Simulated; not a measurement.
## MnBr2: parallel and opposed starts

A self-consistent run ends on one state, which hangs on the start. Several orders of MnBr2 are therefore started and their energies compared.

Method: PBEsol with U = 3.2 eV on Mn d; plane-wave spin-polarised DFT, collinear, default PAW files, self-consistent single point.

## Step 1: The structure

The structure is trigonal, space group R-3m (No. 166). The conventional cell has a = 3.875 Å, b = 3.875 Å, c = 19.810 Å, α = 90.00°, β = 90.00°, γ = 120.00°. Nearest to Mn lie 6 Br at 2.70 Å. Br has 3 Mn at 2.70 Å nearest. Farther neighbours and most contacts between anions are not listed.

Structure file:

```cif
data_structure
_symmetry_space_group_name_H-M 'P 1'
_symmetry_Int_Tables_number 1
_cell_length_a 6.9718
_cell_length_b 6.9718
_cell_length_c 6.9718
_cell_angle_alpha 32.266
_cell_angle_beta 32.266
_cell_angle_gamma 32.266
_cell_volume 85.85
loop_
_atom_site_label
_atom_site_type_symbol
_atom_site_fract_x
_atom_site_fract_y
_atom_site_fract_z
_atom_site_occupancy
Mn1 Mn 0.00000 0.00000 0.00000 1
Br2 Br 0.74261 0.74261 0.74261 1
Br3 Br 0.25739 0.25739 0.25739 1
```

## Step 2: Start 1: ferro +

The first start has every moment pointing the same way.

input.yaml

```yaml
crystal:
  lattice:
    - [1.9372502327, 1.1184719433, 6.6032031419]
    - [-1.9372502327, 1.1184719433, 6.6032031419]
    - [0.0, -2.2369438867, 6.6032031419]
  atoms:
    - { symbol: Mn, position: [0.0, 0.0, 0.0], spin: 4.5 }
    - { symbol: Br, position: [0.74260904, 0.74260904, 0.74260904] }
    - { symbol: Br, position: [0.25739096, 0.25739096, 0.25739096] }
magnetization:
  spin_polarized: true
kpoints:
  mp_grid: { grid: [8, 8, 8] }
hamiltonian:
  xc: pbesol
  hubbard: { sites: [{ species: Mn, l: d, u_eff: 3.2 }] }
scf:
  occupations: { method: fermi_dirac, width: 0.1 }
checkpoint:
  write: ground.run
  compress: false
  write_wavefunctions: false
  write_every: 100000
```

Launch:

```sh
> dft run input.yaml --threads 2 --pin off --max-ram 5120MiB --backend cpu --events-out ev --progress --plain --runs-dir out
```

Numbers of over 12 decimals in the logs are rounded to 6 here.

The program printed:

```text
basis.fft_grid_basis auto: the FFT boxes are laid along the combinations [[1, 0, -1], [0, 1, -1], [0, 0, 1]] of the cell's own vectors, 3.875, 3.875 and 6.972 Å long. The dense box has 27×27×48 points. Along the cell's own vectors, as sized, it would have 48×48×48, 3.16 times as many. Of the 12 symmetry operations that the crystal satisfies within crystal.symmetry.tolerance (time reversal apart; of a slab, those that [...]
Mn: projections on atomic orbitals take those of the free atom [Ne] 3s2 3p6 3d5 4s2, of charge +0.00 (hamiltonian.pseudopotentials.projection_atoms); the dataset's partial waves leave at most 9.0e-7 of an orbital's norm unspanned inside its sphere
Br: projections on atomic orbitals take those of the free atom [Ar 3d10] 4s2 4p5, of charge +0.00 (hamiltonian.pseudopotentials.projection_atoms); the dataset's partial waves leave at most 2.8e-6 of an orbital's norm unspanned inside its sphere
Engine: dft, aarch64-unknown-linux-gnu
Pseudopotentials: kind: paw
Pseudopotential: Mn, paw, valence charge 15, recommended cutoff 420 eV (normal), Mn.paw
Pseudopotential: Br, paw, valence charge 7, recommended cutoff 420 eV (normal), Br.paw
Functional definition: PBEsol
  exchange = pbesol_x
  correlation = pbesol_c
Crystal: 3 atoms, lattice volume = 85.845 Å³
Basis set: ecut = 420 eV, 1703 PW (Γ), FFT grids on a1−a3, a2−a3, a3
Bands: 21, of which v1, the nominal top of the filled ones, is band 15 counted from 1 (14 counted from 0)
Symmetry: 12 space group operations
Space group: R-3m (ITA 166), of the structure as read, at distance tolerance 4.4e-5 Å
Magnetic group: BNS 166.97 (UNI 1327), of the structure as read, at distance tolerance 4.4e-5 Å
k-points: 65 of 512
Non-local potential: Mn, projectors of the file, l = 0: 3, l = 1: 2, l = 2: 3, l = 3: 1
Non-local potential: Br, projectors of the file, l = 0: 2, l = 1: 2, l = 2: 2
PAW form: soft (Blöchl's): semilocal exchange-correlation on the pseudo side does not see the compensation charge
PAW frozen core: Mn, regenerated for the run's functional, and the local potential with it (the file was generated under x = pbe(κ = 0.804, μ = 0.219515), c = pbe(β = 0.066725))
PAW frozen core: Br, regenerated for the run's functional, and the local potential with it (the file was generated under x = pbe(κ = 0.804, μ = 0.219515), c = pbe(β = 0.066725))
PAW one-centre angular grid: Mn, 590 points (default); XC on 64 Gauss nodes
PAW one-centre angular grid: Br, 110 points (default); XC on 64 Gauss nodes
Initial density: superposition of atomic densities (chi_scale 0.1, normalization cell, long waves kept (reshape's long-wave potential 0.23 eV rms))
Starting moments: Σ|m| = 4.5 μB on 1 of 3 sites
Initial wavefunctions: pseudopotential atomic-orbital guess
Functional: x = pbesol(κ = 0.804, μ = 0.123457), c = pbesol(β = 0.046)
SCF iter   1: F=—  HF=-9350.636928 eV  |F-HF|=—  |Δ(HF+E_count)|=         —  Δρ=3.13e-1 (↑7.57e-2 ↓3.13e-1)  dr2=1.75e2  dr2_m=1.29e1  M=0.759 μB ∫|m|=1.318 μB  β_m=0.30  ethr=3.10e-3  ⟨swp⟩=5.9  Hψ=13234  notcnv=0
preconditioner: auto → Kerker (q_TF=auto, 2.277 Å⁻¹)  [metal: Δε(μ)=0.028 eV  Ē_g=9.988 eV  σ=0.100 eV  W_gap=0.07  n_scr=22 (ndim 8)  ℏωp=18.4 eV  f_vac=0.096  D(μ)=3.77/eV (n_scr^D=28)]
spin=Collinear: Kerker preconditioning applied to the charge; magnetization (m = ρ↑ − ρ↓) channel mixes plain (no charge-response kernel on spin).
SCF iter   2: F=—  HF=-9344.766619 eV  |F-HF|=—  |Δ(HF+E_count)|=    5.87e0  Δρ=8.68e-2 (↑4.82e-2 ↓8.68e-2)  dr2=8.13e0  dr2_m=9.49e-1  M=5.000 μB ∫|m|=5.000 μB  β_m=1.00  ethr=3.10e-3  ⟨swp⟩=4.3  Hψ=8531  notcnv=0  defer=1
preconditioner: auto → Resta (q_TF=auto, 2.277 Å⁻¹)  ε∞=4.1  [insulator: Δε(μ)=1.672 eV  Ē_g=10.455 eV  σ=0.100 eV  W_gap=1.00  n_scr=22 (ndim 8)  ℏωp=18.4 eV  f_vac=0.045  D(μ)=0.00/eV (n_scr^D=0)  ε∞_Penn≈4.1]
spin=Collinear: Resta preconditioning applied to the charge; magnetization (m = ρ↑ − ρ↓) channel mixes plain (no charge-response kernel on spin).
SCF iter   3: F=—  HF=-9343.144263 eV  |F-HF|=—  |Δ(HF+E_count)|=    1.62e0  Δρ=4.08e-2 (↑2.26e-2 ↓4.08e-2)  dr2=2.42e0  dr2_m=8.22e-2  M=5.000 μB ∫|m|=5.000 μB  β_m=1.00  ethr=3.10e-3  ⟨swp⟩=3.4  Hψ=6965  notcnv=0  defer=87
SCF iter   4: F=—  HF=-9342.758696 eV  |F-HF|=—  |Δ(HF+E_count)|=   3.86e-1  Δρ=1.14e-2 (↑1.09e-2 ↓1.14e-2)  dr2=1.04e-1  dr2_m=8.22e-2  M=5.000 μB ∫|m|=5.000 μB  β_m=0.30  ethr=3.10e-3  ⟨swp⟩=3.0  Hψ=6677  notcnv=0  defer=95
Mixer restart at iter 4: flushing history
spin-set hold released at iteration 4 (site moments contracting): the magnetisation degrees of freedom join the quasi-Newton model from the next iteration; the mixer history was flushed
SCF iter   5: F=—  HF=-9343.010667 eV  |F-HF|=—  |Δ(HF+E_count)|=   2.52e-1  Δρ=8.74e-3 (↑7.94e-3 ↓8.74e-3)  dr2=6.00e-2  dr2_m=4.60e-2  M=5.000 μB ∫|m|=5.000 μB  β_m=0.65  ethr=3.60e-4  ⟨swp⟩=1.6  Hψ=3405  notcnv=0  defer=94
SCF iter   6: F=—  HF=-9343.268293 eV  |F-HF|=—  |Δ(HF+E_count)|=   2.58e-1  Δρ=2.06e-3 (↑2.06e-3 ↓8.21e-4)  dr2=3.23e-3  dr2_m=1.22e-3  M=5.000 μB ∫|m|=5.000 μB  β_m=0.75  ethr=2.07e-4  ⟨swp⟩=2.4  Hψ=5411  notcnv=0  defer=94
SCF iter   7: F=—  HF=-9343.269013 eV  |F-HF|=—  |Δ(HF+E_count)|=   7.20e-4  Δρ=5.45e-4 (↑4.46e-4 ↓5.45e-4)  dr2=8.25e-4  dr2_m=4.39e-6  M=5.000 μB ∫|m|=5.000 μB  β_m=0.74  ethr=1.11e-5  ⟨swp⟩=2.0  Hψ=5295  notcnv=0  defer=94
SCF iter   8: F=—  HF=-9343.269399 eV  |F-HF|=—  |Δ(HF+E_count)|=   3.85e-4  Δρ=1.58e-4 (↑1.58e-4 ↓1.40e-4)  dr2=1.55e-4  dr2_m=2.03e-6  M=5.000 μB ∫|m|=5.000 μB  β_m=0.87  ethr=2.84e-6  ⟨swp⟩=2.3  Hψ=4147  notcnv=0  defer=94
SCF iter   9: F=—  HF=-9343.269654 eV  |F-HF|=—  |Δ(HF+E_count)|=   2.55e-4  Δρ=7.46e-5 (↑7.46e-5 ↓7.17e-5)  dr2=2.82e-5  dr2_m=3.95e-8  M=5.000 μB ∫|m|=5.000 μB  β_m=0.93  ethr=5.33e-7  ⟨swp⟩=2.0  Hψ=3723  notcnv=0  defer=94
SCF iter  10: F=—  HF=-9343.269711 eV  |F-HF|=—  |Δ(HF+E_count)|=   5.74e-5  Δρ=1.88e-5 (↑1.48e-5 ↓1.88e-5)  dr2=1.39e-6  dr2_m=7.60e-9  M=5.000 μB ∫|m|=5.000 μB  β_m=0.97  ethr=9.71e-8  ⟨swp⟩=2.0  Hψ=3938  notcnv=0  defer=94
iter 11 met the thresholds in force, and the SCF goes on: an eigenvalue changes by 0.65 meV, over its tolerance of 0.50 meV (output.eigenvalues, Limitations)
SCF iter  11: F=-9343.269714 eV  HF=-9343.269714 eV  |F-HF|=1.63e-7  |Δ(HF+E_count)|=   3.09e-6  Δρ=3.29e-6 (↑3.29e-6 ↓2.33e-6)  dr2=4.11e-8  dr2_m=8.17e-10  M=5.000 μB ∫|m|=5.000 μB  β_m=0.98  ethr=3.45e-10  ⟨swp⟩=6.6  Hψ=13812  notcnv=0
SCF iter  12: F=-9343.269714 eV  HF=-9343.269714 eV  |F-HF|=9.50e-9  |Δ(HF+E_count)|=   1.87e-7  Δρ=1.56e-6 (↑1.56e-6 ↓8.66e-7)  dr2=4.40e-9  dr2_m=1.60e-10  M=5.000 μB ∫|m|=5.000 μB  ethr=1.42e-10  ⟨swp⟩=1.0  Hψ=7688  notcnv=0
SCF 1 converged in 12 iterations: F = -9343.269714 eV  dr2 = 4.40e-9
  greatest PAW one-centre occupation: 1.003 electrons in one spin orbital (limit 2), on the Mn atom at site 0 (counted from 0), in its partial waves of l = 1
SCF converged after 12 iterations
an eigenvalue changed by more than its tolerance at an iteration that met the thresholds in force, so the SCF went on 1 time: the last check found none over its tolerance
Magnetization: 5.0000 μB (17.0000 up, 12.0000 down)
Absolute magnetization: 5.0000 μB (∫|ρ↑−ρ↓|, with the PAW one-centre terms)
Spin contamination: 0.0091 ħ² per cell (⟨S²⟩ above its minimum at these occupations)
Per-site moments (μB) at R_I (Å): [(4.529918, 1.112000), (0.061931, 1.112000), (0.061931, 1.112000)]
Free energy (F): -9343.269714 eV
Harris-Foulkes:  -9343.269714 eV  (|F-HF|=9.50e-9)
Internal energy: -9343.269714 eV  (E = F + TS)
E sigma→0 (E₀):  -9343.269714 eV
Entropy (-TS):   -0.000000 eV (-0.000 meV/atom)
Fermi energy:    5.158103 eV
--- Per-component energies (eV) ---
  E_band       = -436.124291
  E_kinetic    = 563.272902
  E_local      = -3885.731934  (includes V_loc(G=0)·N_el)
  E_nonlocal   = 396.661075
  E_hartree    = 1588.278440
  E_xc         = -631.689097
  E_vxc        = -347.114750  (∫ρ·V_xc dr)
  E_hubbard    = 0.421879  (on-site DFT+U / exact-exchange correction)
  E_vhub       = -7.583723  (the Hubbard potential's part of the band-sum identity)
  E_paw        = -5683.739322  (= ΣΔE_a)
  E_vpaw       = -332.182421  (= ΣTr[D̂ρ^β])
  E_aug_tail   = -0.000010  (compensation charges beyond the density's cutoff)
  E_ewald      = -1691.097837
  E_core_change = 0.354191  (= ΣΔE_core)
  E_smearing   = -0.000000  (= −TS)
  E_closure    = 0.000000  (closes the sum)
  Σ components = -9343.269714   (vs F -9343.269714, Δ=0.00e0)
Occupation matrices written to <dir>
```

Run time: 8.3 s. Hardware: 2 threads of Arm Neoverse V2, shared host; peak memory 0.49 GiB; 16 s of CPU time.

Reading the cycles: dr2 is the Hartree energy of the density residual (eV), the measure of convergence; HF is the Harris–Foulkes estimate of the energy, which meets the free energy F at convergence.

Site moment by atom:

| atom | site moment (μB) |
| --- | --- |
| Mn1 | 4.53 |
| Br2 | 0.06 |
| Br3 | 0.06 |

The run ends ferromagnetic, with moments up to 4.53 μB.

## Step 3: Start 2: antiferro q=(0,0,1/2) +−

Wavevectors q are in fractions of the reciprocal vectors of the first cell as typed.

Opposed moments come next; the k mesh has the same density, so that energies compare.

To compare like with like, the orbital state of the lowest run so far is carried over.

The cell is doubled to 6 atoms to hold this order.

input.yaml

```yaml
crystal:
  lattice:
    - [1.9372502327, 1.1184719433, 6.6032031419]
    - [-1.9372502327, 1.1184719433, 6.6032031419]
    - [0.0, -4.4738877734, 13.2064062838]
  atoms:
    - { symbol: Mn, position: [0.0, 0.0, 0.0], spin: 4.5 }
    - { symbol: Mn, position: [0.0, 0.0, 0.5], spin: -4.5 }
    - { symbol: Br, position: [0.74260904, 0.74260904, 0.37130452] }
    - { symbol: Br, position: [0.74260904, 0.74260904, 0.87130452] }
    - { symbol: Br, position: [0.25739096, 0.25739096, 0.12869548] }
    - { symbol: Br, position: [0.25739096, 0.25739096, 0.62869548] }
magnetization:
  spin_polarized: true
kpoints:
  mp_grid: { grid: [8, 8, 4] }
hamiltonian:
  xc: pbesol
  hubbard:
    occupation_matrices:
      a0_more:
        matrix:
          - [0.998, 0.0, 0.0, 0.0, 0.0]
          - [0.0, 0.9975, 0.0, 0.0, 0.0004]
          - [0.0, 0.0, 0.9975, 0.0004, 0.0]
          - [0.0, 0.0, 0.0004, 0.9977, 0.0]
          - [0.0, 0.0004, 0.0, 0.0, 0.9977]
      a0_less:
        matrix:
          - [0.0208, 0.0, 0.0, 0.0, 0.0]
          - [0.0, 0.0754, 0.0, 0.0, -0.0411]
          - [0.0, 0.0, 0.0754, -0.0411, 0.0]
          - [0.0, 0.0, -0.0411, 0.053, 0.0]
          - [0.0, -0.0411, 0.0, 0.0, 0.053]
    sites:
      - { site: 0, l: d, u_eff: 3.2, starting_ns: [{ spin: up, occupation_matrix: a0_more }, { spin: down, occupation_matrix: a0_less }] }
      - { site: 1, l: d, u_eff: 3.2, starting_ns: [{ spin: up, occupation_matrix: a0_less }, { spin: down, occupation_matrix: a0_more }] }
scf:
  occupations: { method: fermi_dirac, width: 0.1 }
  lower_state_search: "off"
checkpoint:
  write: ground.run
  compress: false
  write_wavefunctions: false
  write_every: 100000
```

The program printed:

```text
[...]
Crystal: 6 atoms, lattice volume = 171.691 Å³
Basis set: ecut = 420 eV, 3369 PW (Γ)
Bands: 41, of which v1, the nominal top of the filled ones, is band 29 counted from 1 (28 counted from 0)
Symmetry: 4 space group operations
[...]
k-points: 78 of 256
[...]
Starting moments: Σ|m| = 9 μB on 2 of 6 sites
Starting magnetic order: antiferromagnet; a translation exchanges its spin sublattices: spin-degenerate at every k-point
[...]
SCF iter   1: F=—  HF=-18701.371661 eV  |F-HF|=—  |Δ(HF+E_count)|=         —  Δρ=2.25e-1 (↑2.25e-1 ↓2.25e-1)  dr2=3.44e2  dr2_m=2.48e1  M=0.000 μB ∫|m|=2.654 μB  β_m=0.30  ethr=3.10e-3  ⟨swp⟩=8.5  Hψ=15765  notcnv=0  defer=93
[...]
SCF iter  12: F=-18686.540334 eV  HF=-18686.540334 eV  |F-HF|=1.72e-8  |Δ(HF+E_count)|=   3.66e-7  Δρ=1.57e-6 (↑1.57e-6 ↓1.57e-6)  dr2=1.10e-8  dr2_m=7.51e-10  M=0.000 μB ∫|m|=9.740 μB  ethr=1.59e-10  ⟨swp⟩=1.0  Hψ=8714  notcnv=0
SCF 1 converged in 12 iterations: F = -18686.540334 eV  dr2 = 1.10e-8
[...]
SCF converged after 12 iterations
[...]
Magnetization: 0.0000 μB (29.0000 up, 29.0000 down)
Absolute magnetization: 9.7404 μB (∫|ρ↑−ρ↓|, with the PAW one-centre terms)
[...]
Per-site moments (μB) at R_I (Å): [(4.519308, 1.112000), (-4.519308, 1.112000), (-0.018621, 1.112000), (0.018621, 1.112000), (0.018621, 1.112000), (-0.018621, 1.112000)]
Free energy (F): -18686.540334 eV
[...]
Internal energy: -18686.540334 eV  (E = F + TS)
E sigma→0 (E₀):  -18686.540334 eV
Entropy (-TS):   -0.000000 eV (-0.000 meV/atom)
Fermi energy:    5.201704 eV
[...]
--- Specified on-site occupations, and those of the state reported ---
  electrons in the specified blocks: 10.5320 specified, 10.5392 found
  site 1 (l=d) ↑: largest change of an orbital's occupation 0.0025; electrons 0.2776 specified, 0.2809 found; spectral distance 0.0020
  site 0 (l=d) ↓: largest change of an orbital's occupation 0.0025; electrons 0.2776 specified, 0.2809 found; spectral distance 0.0020
[...]
Occupation matrices written to <dir>
```

Elapsed: 23 s, on 2 threads; peak memory 1.2 GiB.

Site moment by atom:

| atom | site moment (μB) |
| --- | --- |
| Mn1 | 4.52 |
| Mn2 | -4.52 |
| Br3 | -0.02 |
| Br4 | 0.02 |
| Br5 | 0.02 |
| Br6 | -0.02 |

The run ends antiferromagnetic, with moments up to 4.52 μB, 0.151 meV an atom below the first run in free energy.

## Step 4: Run 3 (ferro +)

The density is converged from the given moments; the state reached depends on that start.

The same order again, its shells started from the orbital state of the lowest run.

input.yaml

```yaml
crystal:
  lattice:
    - [1.9372502327, 1.1184719433, 6.6032031419]
    - [-1.9372502327, 1.1184719433, 6.6032031419]
    - [0.0, -2.2369438867, 6.6032031419]
  atoms:
    - { symbol: Mn, position: [0.0, 0.0, 0.0], spin: 4.5 }
    - { symbol: Br, position: [0.74260904, 0.74260904, 0.74260904] }
    - { symbol: Br, position: [0.25739096, 0.25739096, 0.25739096] }
magnetization:
  spin_polarized: true
kpoints:
  mp_grid: { grid: [8, 8, 8] }
hamiltonian:
  xc: pbesol
  hubbard:
    occupation_matrices:
      a0_more:
        matrix:
          - [0.998, 0.0, -0.0001, 0.0001, 0.0]
          - [0.0, 0.9969, 0.0, 0.0, 0.0004]
          - [-0.0001, 0.0, 0.9973, 0.0004, 0.0]
          - [0.0001, 0.0, 0.0004, 0.9978, 0.0]
          - [0.0, 0.0004, 0.0, 0.0, 0.9978]
      a0_less:
        matrix:
          - [0.0218, 0.0, 0.0006, 0.0, 0.0]
          - [0.0, 0.0779, 0.0, 0.0, -0.041]
          - [0.0006, 0.0, 0.0757, -0.0407, 0.0]
          - [0.0, 0.0, -0.0407, 0.0526, 0.0]
          - [0.0, -0.041, 0.0, 0.0, 0.0529]
    sites:
      - { site: 0, l: d, u_eff: 3.2, starting_ns: [{ spin: up, occupation_matrix: a0_more }, { spin: down, occupation_matrix: a0_less }] }
scf:
  occupations: { method: fermi_dirac, width: 0.1 }
  lower_state_search: "off"
checkpoint:
  write: ground.run
  compress: false
  write_wavefunctions: false
  write_every: 100000
```

The program printed:

```text
[...]
Free energy (F): -9343.269714 eV
[...]
Internal energy: -9343.269714 eV  (E = F + TS)
E sigma→0 (E₀):  -9343.269714 eV
Entropy (-TS):   -0.000000 eV (-0.000 meV/atom)
Fermi energy:    5.158164 eV
[...]
--- Specified on-site occupations, and those of the state reported ---
  electrons in the specified blocks: 5.2687 specified, 5.2672 found
[...]
Occupation matrices written to <dir>
[key lines of the parts left out:]
SCF converged after 11 iterations
Magnetization: 5.0000 μB (17.0000 up, 12.0000 down)
```

It took 15 s on 2 threads; peak memory 0.69 GiB.

Site moment by atom:

| atom | site moment (μB) |
| --- | --- |
| Mn1 | 4.53 |
| Br2 | 0.06 |
| Br3 | 0.06 |

The run ends ferromagnetic, with moments up to 4.53 μB.

It ends on the same state as the earlier run of this order.

## Step 5: Energies of the orders

Lowest of the starts tried; no proof of the ground state. Ranking, by row:

| typed order | final state | order kept | energy over the lowest (meV an atom) | energy (meV a magnetic atom) | largest moment (μB) | net moment (μB a cell) | atoms |
| --- | --- | --- | --- | --- | --- | --- | --- |
| antiferro q=(0,0,1/2) +- | antiferromagnetic | yes | 0 | 0 | 4.519 | 0 | 6 |
| ferro + | ferromagnetic | yes | 0.151 | 0.453 | 4.53 | 5 | 3 |

## Step 6: Outcome

| Quantity | Value |
| --- | --- |
| lowest state found | antiferromagnetic (typed antiferro q=(0,0,1/2) +−) |
| largest site moment in that state | 4.52 μB |
| net moment a cell in that state | 0 μB |
| next state | ferromagnetic, 0.453 meV a magnetic atom higher |

**Reading.** Of the runs that finished, the antiferromagnetic state from the start «antiferro q=(0,0,1/2) +−» lies lowest, with moments up to 4.52 μB, 0.45 meV a magnetic atom below the next, a ferromagnetic state. The two lowest states lie so close that the mesh, the functional or spin–orbit coupling could swap them. The moments on Mn change by no more than 1 % between the orders, so they keep their size. A coupling run on the lowest state with moments reads a negative rotation (-1.1 meV a cell at q = (0.00, 0.25, -0.50) of its cell, a point of a coarse mesh), so another order, collinear or not, may lie lower; for orders in the ranking the self-consistent energies outweigh this reading.

Caveats: Only 2 distinct end states were reached, which is no proof of the ground state: further patterns and wavevectors are not in the ranking. The cell is a computed entry of a database, at its computed volume; whether it is the phase that this substance takes at low temperature was not checked, so the results belong to this structure alone. The program's own search for lower states was off in the run that this rests on.

[Logs and program files are shortened in this print: banners, set-up blocks, solver, clock and traceback lines can be left out without a mark of their own.]

[Logs are printed without paths, hosts, clocks, repeated set-up lines and the standing remarks that a program may print on its own settings, such as how far it seeks lower states.]

[Hosts, paths, dates, database ids (printed as entryN), source tags and the programs' standing remarks are cut or masked in the printed files.]

[Where a cell is said to come from a database of computed structures, the database is the Materials Project.]
